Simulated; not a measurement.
## CdS (Greenockite): lattice thermal conductivity, full xx against temperature, fitted and tested on a withheld row

The database entry behind the starting cell differs from later determinations by our own check (about 0.35 % long), so it need not match the best structure at ambient conditions.

System: CdS (Greenockite), 2 Cd and 2 S in the cell, space group P6_3mc. Cell as run: a = 4.165, b = 4.165, c = 6.768 Å, angles 90.0, 90.0, 120.0°, 4 atoms. From the study “CdS (Greenockite, P6_3mc): lattice thermal conductivity”.

Method: DFT r2SCAN, scalar-relativistic, plane waves, PAW; PAW set soft_1. Settings shared by all rows: cutoff 500 eV, 9×9×4 k-mesh, fixed occupations, search for lower states off, third order supercell 3×3×2, pair cutoff 4.367 Å, distances inside cutoff 2, atoms in the supercell 72, q-mesh of the transport sums 13×13×7, isotopes natural, dipole term asked on, 3×3×2 supercell, PAW set soft 1. The program's warnings: phonon interpolation lacks quadrupole term and rigid motions undeclared. A measured thermal conductivity near room temperature is 16 W/m/K (arXiv:1611.05714); the calculated 16.4 W/m/K differs by +2 %. Part of this agreement may be a cancellation, since four-phonon scattering and the shift of frequencies with temperature are both left out. The conductivities include the coherence part between close branches; the shares for grains, isotopes, branches and paths are of the relaxation-time populations alone. Cubic couplings among atoms farther apart than the pair cutoff are dropped, and neither the cutoff nor the q-mesh was shown to be converged here.

Computed values, one withheld:

```
temperature (K)  lattice thermal conductivity, full xx (W/m/K)
            100                                          53.05
            150                                          33.78
            200                                          24.94
            300                                          16.62
            400                                          12.57
            500                                              ?
            600                                           8.52
            800                                           6.47
```

**Question.** Choose a law, fit it, and give the withheld lattice thermal conductivity, full xx (temperature = 500 K).

**Law.** When phonons scatter mainly on other phonons, their number grows with T and κ falls roughly as 1/T at high temperature, a straight line of ln κ against ln T. Only rows from 300 K up are used. In symbols, ln κ = c0 + c1 ln T, with lattice thermal conductivity, full xx in W/m/K.

**Fit.** Least squares on 4 rows: the means are 6.1942 for ln T and 2.33787 for ln κ; the sums about the means are Sxx = 0.563159 and Sxy = -0.541473. So c1 = Sxy/Sxx = -0.96149 and c0 = 2.33787 − c1 × 6.1942 = 8.2936.

```
temperature (K)    ln T    ln κ  computed     fit  computed − fit
            300  5.7038  2.8106     16.62  16.601           0.019
            400  5.9915  2.5313     12.57  12.589          -0.019
            600  6.3969  2.1424      8.52   8.525          -0.005
            800  6.6846  1.8672      6.47   6.465           0.005
```

The exponent is c1 = -0.961, against −1 for the simple law.

**Prediction.** At temperature = 500 K, ln T = 6.2146, the fit gives ln κ = 2.3183, so the law predicts 10.159 W/m/K. The computed value is 10.15 W/m/K, 0.009 below the prediction (0.1 % of it). The row lies between fitted rows, so this is an interpolation.

Run time: 23 min on 1 × NVIDIA GB200 (shared by up to 2 runs) with 18 threads of Arm Neoverse V2, shared host (finite-displacement phonons and thermal conductivity, r2SCAN, CdS, 4 atoms in the unit cell, k-mesh 9×9×4, cutoff 500 eV, supercell 3×3×2, third-order supercell 3×3×2, dense mesh 13×13×7).

[Logs are printed without paths, hosts, clocks, repeated set-up lines and the standing remarks that a program may print on its own settings, such as how far it seeks lower states.]

[Hosts, paths, dates, database ids (printed as entryN), source tags and the programs' standing remarks are cut or masked in the printed files.]

[A step with changed settings may run another functional than the one named; its input shows which.]
